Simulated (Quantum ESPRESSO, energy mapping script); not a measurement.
# KTiS2: energy mapping under PBE+U (3.3 eV), QE, GBRV

How strongly do the moments of KTiS2 couple under PBE+U (3.3 eV), QE, GBRV? The plan is to run several orders and fit a Heisenberg model.

Method: PBE with U = 3.3 eV on Ti d, ortho-atomic projectors; plane waves, U on orthogonalised atomic orbitals unless named otherwise, collinear spin, no spin–orbit coupling, in Quantum ESPRESSO 7.5.

This is a report of a sequence of runs, with most program output left out.

## 1. The starting structure

Symmetry: R-3m, No. 166, trigonal system. The conventional cell has a = 3.663 Å, b = 3.663 Å, c = 21.891 Å, α = 90.00°, β = 90.00°, γ = 120.00°. Nearest to K lie 6 S at 3.10 Å. Nearest to Ti lie 6 S at 2.52 Å. Nearest to S lie 3 Ti at 2.52 Å and 3 K at 3.10 Å. Farther neighbours and most contacts between anions are not listed.

The cell comes from a database of computed structures, and need not be the one that the compound takes in experiment.

A Hubbard U penalises fractional filling of the shell. It raises the cost of virtual hops to the neighbours, so couplings that rest on such hops usually weaken. These runs use Quantum ESPRESSO.

## 2. A first run with parallel moments

One run in the crystal's own cell, under PBE with U = 2.4 eV on Ti d, ortho-atomic projectors, Quantum ESPRESSO with GBRV potentials, shows which elements keep a moment. Transition or f elements with 0.3 μB or more enter the spin model; moments induced on other atoms do not.

File pw.in:

```
&control
  calculation = 'scf'
  prefix = 'pw'
  outdir = './tmp/'
  pseudo_dir = './pseudo/'
  verbosity = 'low'
/
&system
  ibrav = 0
  nat = 4
  ntyp = 3
  ecutwfc = 45
  ecutrho = 360
  nbnd = 26
  occupations = 'smearing'
  smearing = 'fd'
  degauss = 0.00367493
  nspin = 2
  starting_magnetization(1) = 0.0833
/
&electrons
  conv_thr = 1.0e-08
  electron_maxstep = 120
  mixing_beta = 0.3
  mixing_mode = 'plain'
/
ATOMIC_SPECIES
  Ti 47.8670 Ti.upf
  K 39.0983 K.upf
  S 32.0600 S.upf
CELL_PARAMETERS angstrom
  1.83127795 1.05728882 7.29687015
  -1.83127795 1.05728882 7.29687015
  0.00000000 -2.11457763 7.29687015
ATOMIC_POSITIONS crystal
  Ti 0.00000000 0.00000000 0.00000000
  K 0.50000000 0.50000000 0.50000000
  S 0.72947400 0.72947400 0.72947400
  S 0.27052600 0.27052600 0.27052600
K_POINTS automatic
  7 7 7 0 0 0
HUBBARD {ortho-atomic}
U Ti-3d 2.4
```

Command:

```
$ OMP_NUM_THREADS=1 mpirun -n 4 pw.x -nk 4 -in pw.in > pw.out
```

Run time: 98 s. Hardware: 4 MPI ranks of Arm Neoverse V2, shared host; peak memory 1.3 GiB; 6.5 min of CPU time.

Spin moment in the sphere by atom:

| atom | spin moment in the sphere (μB) |
| --- | --- |
| K1 | 0.002 |
| Ti2 | 0.823 |
| S3 | -0.046 |
| S4 | -0.046 |

The run ends ferromagnetic; Ti carries the moments.

## 3. Parallel start in cell A (8 atoms)

Each cell gets its own parallel run on the same mesh, so that most of the mesh error cancels in the differences.

The potential files are GBRV's for PBE; pw.x takes the functional from them. The tables below number the atoms in the order of the source structure, while pw.in lists the atoms with a U first.

File pw.in:

```
&control
  calculation = 'scf'
  prefix = 'pw'
  outdir = './tmp/'
  pseudo_dir = './pseudo/'
  verbosity = 'low'
/
&system
  ibrav = 0
  nat = 8
  ntyp = 3
  ecutwfc = 45
  ecutrho = 360
  nbnd = 47
  occupations = 'smearing'
  smearing = 'fd'
  degauss = 0.00367493
  nspin = 2
  starting_magnetization(1) = 0.0833
/
&electrons
  conv_thr = 2.0e-08
  electron_maxstep = 120
  mixing_beta = 0.3
  mixing_mode = 'plain'
/
ATOMIC_SPECIES
  Ti 47.8670 Ti.upf
  K 39.0983 K.upf
  S 32.0600 S.upf
CELL_PARAMETERS angstrom
  -3.66255590 0.00000000 0.00000000
  0.00000000 6.34373291 0.00000000
  1.83127795 -1.05728882 -7.29687015
ATOMIC_POSITIONS crystal
  Ti 0.00000000 0.00000000 0.00000000
  Ti 0.50000000 0.50000000 0.00000000
  K 0.25000000 0.75000000 0.50000000
  K 0.75000000 0.25000000 0.50000000
  S 0.90578900 0.63526300 0.81157800
  S 0.40578900 0.13526300 0.81157800
  S 0.59421100 0.86473700 0.18842200
  S 0.09421100 0.36473700 0.18842200
K_POINTS automatic
  8 5 8 0 0 0
HUBBARD {ortho-atomic}
U Ti-3d 3.3
```

Wall time 28 min (4 MPI ranks); peak memory 1.9 GiB.

Spin moment in the sphere by atom:

```csv
atom,spin moment in the sphere (μB)
K1,0.001
K2,0.001
Ti3,0.852
Ti4,0.852
S5,-0.058
S6,-0.058
S7,-0.058
S8,-0.058
```

The run ends ferromagnetic.

## 4. Run 2 (compensated +−; cell A, 8 atoms)

Reversing part of the moments probes the couplings between the two sets.

pw.in, as its differences from that of step 3:

```diff
@@ -10,6 +10,6 @@
   nat = 8
-  ntyp = 3
+  ntyp = 4
   ecutwfc = 45
   ecutrho = 360
-  nbnd = 47
+  nbnd = 46
   occupations = 'smearing'
@@ -19,2 +19,3 @@
   starting_magnetization(1) = 0.0833
+  starting_magnetization(2) = -0.0833
 /
@@ -27,3 +28,4 @@
 ATOMIC_SPECIES
-  Ti 47.8670 Ti.upf
+  Ti1 47.8670 Ti.upf
+  Ti2 47.8670 Ti.upf
   K 39.0983 K.upf
@@ -35,4 +37,4 @@
 ATOMIC_POSITIONS crystal
-  Ti 0.00000000 0.00000000 0.00000000
-  Ti 0.50000000 0.50000000 0.00000000
+  Ti1 0.00000000 0.00000000 0.00000000
+  Ti2 0.50000000 0.50000000 0.00000000
   K 0.25000000 0.75000000 0.50000000
@@ -46,2 +48,3 @@
 HUBBARD {ortho-atomic}
-U Ti-3d 3.3
+U Ti1-3d 3.3
+U Ti2-3d 3.3
```

The job ended after 36 min (4 MPI ranks; peak memory 1.9 GiB).

The run was stopped unfinished when the time set aside for it ran out, so what it printed is not taken as a result.

## 5. Parallel start in cell B (12 atoms)

The parallel order again, as the reference for this cell.

File pw.in:

```
&control
  calculation = 'scf'
  prefix = 'pw'
  outdir = './tmp/'
  pseudo_dir = './pseudo/'
  verbosity = 'low'
/
&system
  ibrav = 0
  nat = 12
  ntyp = 3
  ecutwfc = 45
  ecutrho = 360
  nbnd = 68
  occupations = 'smearing'
  smearing = 'fd'
  degauss = 0.00367493
  nspin = 2
  starting_magnetization(1) = 0.0833
/
&electrons
  conv_thr = 3.0e-08
  electron_maxstep = 120
  mixing_beta = 0.3
  mixing_mode = 'plain'
/
ATOMIC_SPECIES
  Ti 47.8670 Ti.upf
  K 39.0983 K.upf
  S 32.0600 S.upf
CELL_PARAMETERS angstrom
  -5.49383385 -3.17186645 0.00000000
  -5.49383385 3.17186645 0.00000000
  -1.83127795 -1.05728882 -7.29687015
ATOMIC_POSITIONS crystal
  Ti 0.66666667 0.66666667 0.00000000
  Ti 0.33333333 0.33333333 0.00000000
  Ti 0.00000000 0.00000000 0.00000000
  K 0.16666667 0.66666667 0.50000000
  K 0.83333333 0.33333333 0.50000000
  K 0.50000000 0.00000000 0.50000000
  S 0.39614067 0.66666667 0.81157800
  S 0.06280733 0.33333333 0.81157800
  S 0.72947400 0.00000000 0.81157800
  S 0.93719267 0.66666667 0.18842200
  S 0.60385933 0.33333333 0.18842200
  S 0.27052600 0.00000000 0.18842200
K_POINTS automatic
  6 6 4 0 0 0
HUBBARD {ortho-atomic}
U Ti-3d 3.3
```

Wall time 36 min (4 MPI ranks); peak memory 2.4 GiB.

The run was stopped unfinished when the time set aside for it ran out, so what it printed is not taken as a result.

## 6. Order 4: parallel, cell C of 12 atoms

File pw.in:

```
&control
  calculation = 'scf'
  prefix = 'pw'
  outdir = './tmp/'
  pseudo_dir = './pseudo/'
  verbosity = 'low'
/
&system
  ibrav = 0
  nat = 12
  ntyp = 3
  ecutwfc = 45
  ecutrho = 360
  nbnd = 68
  occupations = 'smearing'
  smearing = 'fd'
  degauss = 0.00367493
  nspin = 2
  starting_magnetization(1) = 0.0833
/
&electrons
  conv_thr = 3.0e-08
  electron_maxstep = 120
  mixing_beta = 0.3
  mixing_mode = 'plain'
/
ATOMIC_SPECIES
  Ti 47.8670 Ti.upf
  K 39.0983 K.upf
  S 32.0600 S.upf
CELL_PARAMETERS angstrom
  -3.66255590 0.00000000 0.00000000
  -1.83127795 1.05728882 7.29687015
  -1.83127795 9.51559936 0.00000000
ATOMIC_POSITIONS crystal
  Ti 0.00000000 0.00000000 0.00000000
  Ti 0.33333333 0.00000000 0.33333333
  Ti 0.66666667 0.00000000 0.66666667
  K 0.33333333 0.50000000 0.83333333
  K 0.66666667 0.50000000 0.16666667
  K 0.00000000 0.50000000 0.50000000
  S 0.02736800 0.18842200 0.75684200
  S 0.36070133 0.18842200 0.09017533
  S 0.69403467 0.18842200 0.42350867
  S 0.63929867 0.81157800 0.90982467
  S 0.97263200 0.81157800 0.24315800
  S 0.30596533 0.81157800 0.57649133
K_POINTS automatic
  8 8 8 0 0 0
HUBBARD {ortho-atomic}
U Ti-3d 3.3
```

Elapsed: 8.2 min, on 4 MPI ranks; peak memory 4.6 GiB.

The run was stopped unfinished when the time set aside for it ran out, so what it printed is not taken as a result.

## 7. From energies to couplings

Each energy difference is a sum of couplings weighted by the pairs that the order reverses. A few near shells are fitted to the differences by least squares. Energies are those extrapolated to zero occupation width, not the free energies F.

The orders side by side; each is measured from the parallel order in the same cell and on the same mesh:

```csv
order,atoms,energy (meV a magnetic atom),moments (μB),moments kept as typed
parallel in cell A,8,0.00,0.85,yes
```

No pair of orders in one cell converged with its signs kept, so no coupling can be fitted.

## 8. Summary of results

```yaml
couplings: not obtained
```

**Reading.** Too few runs finished in the time allowed to form a difference.

[Logs and program files are shortened in this print: banners, set-up blocks, solver, clock and traceback lines can be left out without a mark of their own.]

[Logs are printed without paths, hosts, clocks, repeated set-up lines and the standing remarks that a program may print on its own settings, such as how far it seeks lower states.]

[Hosts, paths, dates, database ids (printed as entryN), source tags and the programs' standing remarks are cut or masked in the printed files.]

[Where a cell is said to come from a database of computed structures, the database is the Materials Project.]
